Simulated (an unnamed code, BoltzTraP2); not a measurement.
## Band extrema and thermoelectric coefficients of LiVO2

How do electrons and holes move in LiVO2? Find the band edges, their curvature and the transport coefficients against doping.

Method: DFT PBEsol+U, scalar-relativistic, plane waves, PAW, in the unnamed code.

### Step 1. The starting structure

Symmetry: R-3m, No. 166, trigonal system. Conventional cell: a = 2.837 Å, b = 2.837 Å, c = 14.773 Å, α = 90.00°, β = 90.00°, γ = 120.00°. Nearest to Li lie 6 O at 2.12 Å. Nearest to V lie 6 O at 1.98 Å. Nearest to O lie 3 V at 1.98 Å and 3 Li at 2.12 Å. Farther neighbours and most contacts between anions are not listed.

Structure file:

```cif
data_structure
_symmetry_space_group_name_H-M 'R-3m:H'
_symmetry_Int_Tables_number 166
_cell_length_a 2.8373
_cell_length_b 2.8373
_cell_length_c 14.7734
_cell_angle_alpha 90.000
_cell_angle_beta 90.000
_cell_angle_gamma 120.000
_cell_volume 103.00
loop_
_atom_site_label
_atom_site_type_symbol
_atom_site_symmetry_multiplicity
_atom_site_Wyckoff_symbol
_atom_site_fract_x
_atom_site_fract_y
_atom_site_fract_z
_atom_site_occupancy
Li1 Li 3 a 0.00000 0.00000 0.00000 1
V1 V 3 b 0.66667 0.33333 0.83333 1
O1 O 6 c 0.33333 0.66667 0.90847 1
```

### Step 2. A first look on a coarse mesh

A coarse mesh with broad smearing shows cheaply whether there is a gap and how far the cell is from rest, and whether the moments survive. The later settings follow from it.

Input file input.yaml:

```yaml
crystal:
  lattice:
    - [1.41865, 0.819058, 4.924467]
    - [-1.41865, 0.819058, 4.924467]
    - [0.0, -1.638116, 4.924467]
  atoms:
    - { symbol: Li, position: [1.0, 0.0, 0.0] }
    - { symbol: V, position: [0.5, 0.5, 0.5], spin: 2.0 }
    - { symbol: O, position: [0.2418, 0.2418, 0.2418] }
    - { symbol: O, position: [0.7582, 0.7582, 0.7582] }
kpoints:
  mp_grid: { grid: [9, 9, 9] }
hamiltonian:
  xc: pbesol
  hubbard: { sites: [{ species: V, l: d, u_eff: 3.25 }] }
scf:
  occupations: { method: gaussian, width: 0.1 }
  lower_state_search: "off"
output:
  forces: true
  stress: true
  eigenvalues: true
  populations: true
magnetization:
  spin_polarized: true
```

Command:

```
dft run input.yaml --threads 2 --pin off --max-ram 5120MiB --backend cpu --events-out ev --progress --plain --runs-dir out
```

Numbers of over 12 decimals in the logs are rounded to 6 here.

The log of the run:

```text
basis.fft_grid_basis auto: the FFT boxes are laid along the combinations [[1, 0, -1], [0, 1, -1], [0, 0, 1]] of the cell's own vectors, 2.837, 2.837 and 5.190 Å long. The dense box has 20×20×36 points. Along the cell's own vectors, as sized, it would have 36×36×36, 3.24 times as many. Of the 12 symmetry operations that the crystal satisfies within crystal.symmetry.tolerance (time reversal apart; of a slab, those that [...]
Li: projections on atomic orbitals take those of the free atom 1s2 2s1, of charge +0.00 (hamiltonian.pseudopotentials.projection_atoms); the dataset's partial waves leave at most 8.9e-11 of an orbital's norm unspanned inside its sphere
V: projections on atomic orbitals take those of the free atom [Ne] 3s2 3p6 3d3 4s2, of charge +0.00 (hamiltonian.pseudopotentials.projection_atoms); the dataset's partial waves leave at most 5.8e-7 of an orbital's norm unspanned inside its sphere
O: projections on atomic orbitals take those of the free atom [He] 2s2 2p4, of charge +0.00 (hamiltonian.pseudopotentials.projection_atoms); the dataset's partial waves leave at most 1.9e-8 of an orbital's norm unspanned inside its sphere
Engine: dft, x86_64-unknown-linux-gnu
Pseudopotentials: kind: paw
Pseudopotential: Li, paw, valence charge 3, recommended cutoff 420 eV (normal), Li.paw
Pseudopotential: V, paw, valence charge 13, recommended cutoff 420 eV (normal), V.paw
Pseudopotential: O, paw, valence charge 6, recommended cutoff 420 eV (normal), O.paw
Functional definition: PBEsol
  exchange = pbesol_x
  correlation = pbesol_c
Crystal: 4 atoms, lattice volume = 34.332 Å³
Basis set: ecut = 420 eV, 671 PW (Γ), FFT grids on a1−a3, a2−a3, a3, exchange–correlation on 40×40×72 points (8 copies of the dense FFT grid, shifted against one another)
Bands: 19, of which v1, the nominal top of the filled ones, is band 14 counted from 1 (13 counted from 0)
Symmetry: 12 space group operations
Space group: R-3m (ITA 166), of the structure as read, at distance tolerance 3.3e-5 Å
Magnetic group: BNS 166.97 (UNI 1327), of the structure as read, at distance tolerance 3.3e-5 Å
k-points: 85 of 729
Non-local potential: Li, projectors of the file, l = 0: 3, l = 1: 2, l = 2: 1
Non-local potential: V, projectors of the file, l = 0: 3, l = 1: 2, l = 2: 3, l = 3: 1
Non-local potential: O, projectors of the file, l = 0: 2, l = 1: 2, l = 2: 1
PAW form: soft (Blöchl's): semilocal exchange-correlation on the pseudo side does not see the compensation charge
PAW frozen core: V, regenerated for the run's functional, and the local potential with it (the file was generated under x = pbe(κ = 0.804, μ = 0.219515), c = pbe(β = 0.066725))
PAW frozen core: O, regenerated for the run's functional, and the local potential with it (the file was generated under x = pbe(κ = 0.804, μ = 0.219515), c = pbe(β = 0.066725))
PAW one-centre angular grid: Li, 110 points (default); XC on 64 Gauss nodes
PAW one-centre angular grid: V, 590 points (default); XC on 64 Gauss nodes
PAW one-centre angular grid: O, 110 points (default); XC on 64 Gauss nodes
Initial density: superposition of atomic densities (chi_scale 0.1, normalization cell, long waves kept (reshape's long-wave potential 0.07 eV rms))
Starting moments: Σ|m| = 2 μB on 1 of 4 sites
Initial wavefunctions: pseudopotential atomic-orbital guess
Functional: x = pbesol(κ = 0.804, μ = 0.123457), c = pbesol(β = 0.046)
SCF iter   1: F=—  HF=-4211.304222 eV  |F-HF|=—  |Δ(HF+E_count)|=         —  Δρ=7.38e-2 (↑7.38e-2 ↓5.01e-2)  dr2=5.42e0  dr2_m=1.66e-1  M=2.000 μB ∫|m|=2.337 μB  β_m=1.00  ethr=3.10e-3  ⟨swp⟩=4.7  Hψ=12490  notcnv=0
preconditioner: auto → Kerker (q_TF=auto, 2.637 Å⁻¹)  [metal: Δε(μ)=0.025 eV  Ē_g=10.779 eV  σ=0.100 eV  W_gap=0.14  n_scr=10 (ndim 8)  ℏωp=26.9 eV  f_vac=0.000  D(μ)=1.93/eV (n_scr^D=22)]
spin=Collinear: Kerker preconditioning applied to the charge; magnetization (m = ρ↑ − ρ↓) channel mixes plain (no charge-response kernel on spin).
SCF iter   2: F=—  HF=-4211.017122 eV  |F-HF|=—  |Δ(HF+E_count)|=   2.87e-1  Δρ=2.51e-2 (↑2.51e-2 ↓2.26e-2)  dr2=8.95e-1  dr2_m=1.74e-2  M=2.000 μB ∫|m|=2.259 μB  β_m=0.30  ethr=3.10e-3  ⟨swp⟩=2.5  Hψ=7565  notcnv=0  defer=85
SCF iter   3: F=—  HF=-4211.131932 eV  |F-HF|=—  |Δ(HF+E_count)|=   1.15e-1  Δρ=2.02e-2 (↑2.02e-2 ↓1.42e-2)  dr2=3.81e-1  dr2_m=2.57e-2  M=2.000 μB ∫|m|=2.206 μB  β_m=0.30  ethr=3.10e-3  ⟨swp⟩=2.0  Hψ=3918  notcnv=0  defer=85
SCF iter   4: F=—  HF=-4211.219561 eV  |F-HF|=—  |Δ(HF+E_count)|=   8.76e-2  Δρ=1.37e-2 (↑1.37e-2 ↓8.37e-3)  dr2=5.04e-2  dr2_m=2.42e-2  M=2.000 μB ∫|m|=2.162 μB  β_m=0.30  ethr=1.36e-3  ⟨swp⟩=2.1  Hψ=5394  notcnv=0  defer=85
SCF iter   5: F=—  HF=-4211.304760 eV  |F-HF|=—  |Δ(HF+E_count)|=   8.52e-2  Δρ=1.12e-2 (↑1.12e-2 ↓6.05e-3)  dr2=2.92e-2  dr2_m=2.03e-2  M=2.000 μB ∫|m|=2.148 μB  β_m=1.00  ethr=1.80e-4  ⟨swp⟩=2.6  Hψ=5653  notcnv=0  defer=85
SCF iter   6: F=—  HF=-4211.380825 eV  |F-HF|=—  |Δ(HF+E_count)|=   7.61e-2  Δρ=5.77e-3 (↑5.77e-3 ↓2.31e-3)  dr2=9.17e-3  dr2_m=2.43e-3  M=2.000 μB ∫|m|=2.126 μB  β_m=0.30  ethr=1.04e-4  ⟨swp⟩=2.1  Hψ=5810  notcnv=0  defer=85
SCF iter   7: F=—  HF=-4211.436835 eV  |F-HF|=—  |Δ(HF+E_count)|=   5.60e-2  Δρ=5.97e-3 (↑5.97e-3 ↓1.56e-3)  dr2=4.95e-3  dr2_m=3.55e-3  M=2.000 μB ∫|m|=2.109 μB  β_m=0.30  ethr=3.28e-5  ⟨swp⟩=2.9  Hψ=5759  notcnv=0  defer=85
Mixer restart at iter 7: flushing history
spin-set hold released at iteration 7 (site moments contracting): the magnetisation degrees of freedom join the quasi-Newton model from the next iteration; the mixer history was flushed
SCF iter   8: F=—  HF=-4211.477921 eV  |F-HF|=—  |Δ(HF+E_count)|=   4.11e-2  Δρ=6.16e-3 (↑6.16e-3 ↓1.45e-3)  dr2=4.84e-3  dr2_m=3.76e-3  M=2.000 μB ∫|m|=2.096 μB  β_m=0.43  ethr=1.77e-5  ⟨swp⟩=1.0  Hψ=3546  notcnv=0  defer=85
SCF iter   9: F=—  HF=-4211.551183 eV  |F-HF|=—  |Δ(HF+E_count)|=   7.33e-2  Δρ=2.44e-3 (↑2.44e-3 ↓1.54e-3)  dr2=9.27e-4  dr2_m=8.56e-4  M=2.000 μB ∫|m|=2.058 μB  β_m=0.64  ethr=1.73e-5  ⟨swp⟩=2.0  Hψ=5611  notcnv=0  defer=85
[...]
SCF iter  11: F=—  HF=-4211.555125 eV  |F-HF|=—  |Δ(HF+E_count)|=   2.52e-4  Δρ=4.57e-4 (↑2.77e-4 ↓4.57e-4)  dr2=1.25e-4  dr2_m=1.05e-5  M=2.000 μB ∫|m|=2.046 μB  β_m=0.76  ethr=7.66e-7  ⟨swp⟩=2.3  Hψ=4720  notcnv=0  defer=85
SCF iter  12: F=—  HF=-4211.555123 eV  |F-HF|=—  |Δ(HF+E_count)|=   1.89e-6  Δρ=1.21e-4 (↑1.21e-4 ↓4.56e-5)  dr2=4.35e-6  dr2_m=1.40e-6  M=2.000 μB ∫|m|=2.045 μB  β_m=0.88  ethr=4.45e-7  ⟨swp⟩=2.0  Hψ=4566  notcnv=0  defer=85
SCF iter  13: F=—  HF=-4211.555126 eV  |F-HF|=—  |Δ(HF+E_count)|=   2.17e-6  Δρ=2.49e-5 (↑2.49e-5 ↓1.58e-5)  dr2=5.56e-7  dr2_m=5.73e-8  M=2.000 μB ∫|m|=2.045 μB  β_m=0.94  ethr=1.55e-8  ⟨swp⟩=2.0  Hψ=5339  notcnv=0  defer=85
iter 14 met the thresholds in force, and the SCF goes on: an eigenvalue changes by 0.87 meV, over its tolerance of 0.50 meV (output.eigenvalues, Limitations)
SCF iter  14: F=-4211.555126 eV  HF=-4211.555126 eV  |F-HF|=1.54e-8  |Δ(HF+E_count)|=   1.15e-7  Δρ=9.50e-6 (↑9.50e-6 ↓4.73e-6)  dr2=8.08e-8  dr2_m=6.47e-9  M=2.000 μB ∫|m|=2.045 μB  β_m=0.97  ethr=3.57e-10  ⟨swp⟩=4.6  Hψ=12623  notcnv=0
iter 15 met the thresholds in force, and the SCF goes on: an eigenvalue changes by 0.66 meV, over its tolerance of 0.50 meV (output.eigenvalues, Limitations)
SCF iter  15: F=-4211.555126 eV  HF=-4211.555126 eV  |F-HF|=1.71e-8  |Δ(HF+E_count)|=   2.05e-8  Δρ=3.22e-6 (↑3.22e-6 ↓2.59e-6)  dr2=2.24e-8  dr2_m=1.95e-10  M=2.000 μB ∫|m|=2.045 μB  β_m=1.00  ethr=2.88e-10  ⟨swp⟩=2.0  Hψ=10351  notcnv=0
Mixer restart at iter 15: flushing history
SCF iter  16: F=-4211.555126 eV  HF=-4211.555126 eV  |F-HF|=1.60e-7  |Δ(HF+E_count)|=   3.40e-8  Δρ=1.06e-5 (↑1.06e-5 ↓8.15e-6)  dr2=1.71e-7  dr2_m=7.52e-10  M=2.000 μB ∫|m|=2.045 μB  β_m=1.00  ethr=7.99e-11  ⟨swp⟩=2.2  Hψ=5563  notcnv=0  κ⁻¹=1.0e0(r=1)
SCF iter  17: F=-4211.555126 eV  HF=-4211.555126 eV  |F-HF|=3.64e-9  |Δ(HF+E_count)|=   3.69e-8  Δρ=1.99e-6 (↑1.99e-6 ↓1.83e-6)  dr2=4.09e-9  dr2_m=2.03e-11  M=2.000 μB ∫|m|=2.045 μB  ethr=7.99e-11  ⟨swp⟩=1.5  Hψ=9575  notcnv=0
SCF 1 converged in 17 iterations: F = -4211.555126 eV  dr2 = 4.09e-9
  greatest PAW one-centre occupation: 1.000 electrons in one spin orbital (limit 2), on the Li atom at site 0 (counted from 0), in its partial waves of l = 0
SCF converged after 17 iterations
an eigenvalue changed by more than its tolerance at an iteration that met the thresholds in force, so the SCF went on 2 times, its first undamped step at iteration 15: the last check found none over its tolerance
Magnetization: 2.0000 μB (15.0000 up, 13.0000 down)
Absolute magnetization: 2.0454 μB (∫|ρ↑−ρ↓|, with the PAW one-centre terms)
Spin contamination: 0.0105 ħ² per cell (⟨S²⟩ above its minimum at these occupations)
Per-site moments (μB) at R_I (Å): [(-0.000807098, 0.876213), (1.499527, 0.816236), (0.017240, 0.816236), (0.017240, 0.816236)]
Free energy (F): -4211.555126 eV
Harris-Foulkes:  -4211.555126 eV  (|F-HF|=3.64e-9)
Internal energy: -4211.555126 eV  (E = F + TS)
E sigma→0 (E₀):  -4211.555126 eV
Fermi energy:    11.920806 eV
--- Per-component energies (eV) ---
  E_band       = -263.410301
  E_kinetic    = 713.287762
  E_local      = -2083.786216  (includes V_loc(G=0)·N_el)
  E_nonlocal   = 20.866409
  E_hartree    = 868.609688
  E_xc         = -287.742573
  E_vxc        = -368.241108  (∫ρ·V_xc dr)
  E_hubbard    = 1.959580  (on-site DFT+U / exact-exchange correction)
  E_vhub       = -1.620787  (the Hubbard potential's part of the band-sum identity)
  E_paw        = -1411.913970  (= ΣΔE_a)
  E_vpaw       = -281.141434  (= ΣTr[D̂ρ^β])
  E_aug_tail   = 0.005218  (compensation charges beyond the density's cutoff)
  E_ewald      = -2033.061279
  E_core_change = 0.220255  (= ΣΔE_core)
  E_smearing   = -0.000000  (= −TS)
  E_closure    = 0.000000  (closes the sum)
  Σ components = -4211.555126   (vs F -4211.555126, Δ=0.00e0)
--- Forces (eV/Å), atoms counted from 1 ---
  atom   1  Li     0.00000000     0.00000000     0.00000000
  atom   2  V      0.00000000     0.00000000     0.00000000
  atom   3  O      0.00000000     0.00000000     0.92709862
  atom   4  O      0.00000000    -0.00000000    -0.92709862
  max |Σ_I F_I| component: 2.31e-18 eV/Å
--- Stress (GPa, compression-positive) ---
       18.116298       0.000000       0.000000
        0.000000      18.116298      -0.000000
        0.000000      -0.000000       4.818209
  P = ⅓ Tr σ = 13.6836 GPa (136.836 kbar)
--- Band table (eV; the first three rows and the last of 170) ---
  k-point 0 ↑: bands = [... 10 lower, 8.3694, 8.8991, 8.8991, 9.5307, 9.5307, 12.7502, 15.3239, 15.3239, ... 1 higher]
  k-point 1 ↑: bands = [... 10 lower, 7.9178, 8.3034, 8.5645, 9.8790, 10.0795, 12.7977, 14.9922, 15.3014, ... 1 higher]
  k-point 2 ↑: bands = [... 10 lower, 6.5524, 7.7114, 8.4440, 10.0426, 10.6338, 12.9291, 14.8159, 15.2855, ... 1 higher]
  k-point 84 ↓: bands = [... 10 lower, 7.6711, 8.2363, 8.7018, 14.1129, 14.5564, 14.7985, 15.9739, 16.3448, ... 1 higher]
Occupation matrices written to <dir>
--- Löwdin populations: 4 sites ---
  site symbol       q [e]    m [muB]
     0     Li      2.2788     0.0047
     1      V     11.7889     1.9588
     2      O      6.8872     0.0128
     3      O      6.8872     0.0128
  spilling = 0.005644 (of n_electrons = 28.000000)
```

Run time: 6.2 s. Hardware: 2 threads of Intel Xeon Platinum 8488C (Sapphire Rapids), shared host; peak memory 0.47 GiB.

This step gave:

```
free energy                         : -4211.5551 eV
magnetization                       : 2.000 μB
absolute magnetization              : 2.045 μB
site moments                        : -8.07e-4, 1.500, 0.01724, 0.01724 μB
pressure                            : 13.68 GPa
energy per atom                     : -1052.8888 eV
volume per atom                     : 8.583 Å³
gap by spin                         : 1.641, 3.957 eV
VBM k                               : 0, 0.3333, -0.3333
CBM k                               : 0, 0.3333, -0.3333
gap on the ground-state mesh        : 1.641 eV
direct gap on the ground-state mesh : 1.641 eV
```

Site moment by atom:

| atom | site moment (μB) |
| --- | --- |
| Li1 | 0.00 |
| V2 | 1.50 |
| O3 | 0.02 |
| O4 | 0.02 |

Force by atom:

| atom | x (eV/Å) | y (eV/Å) | z (eV/Å) | size |
| --- | --- | --- | --- | --- |
| Li1 | 0.000 | 0.000 | 0.000 | 0.000 |
| V2 | 0.000 | 0.000 | 0.000 | 0.000 |
| O3 | 0.000 | 0.000 | 0.927 | 0.927 |
| O4 | 0.000 | 0.000 | -0.927 | 0.927 |

The cell starts compressed (13.7 GPa), and the mesh shows a gap of 1.64 eV.

(Part 1 of 4 ends here.)

[Launcher and loader lines and one remark on files are left out of these logs.]

[Logs are printed without paths, hosts, clocks, repeated set-up lines and the standing remarks that a program may print on its own settings, such as how far it seeks lower states.]

[Hosts, paths, dates, database ids (printed as entryN), source tags and the programs' standing remarks are cut or masked in the printed files.]
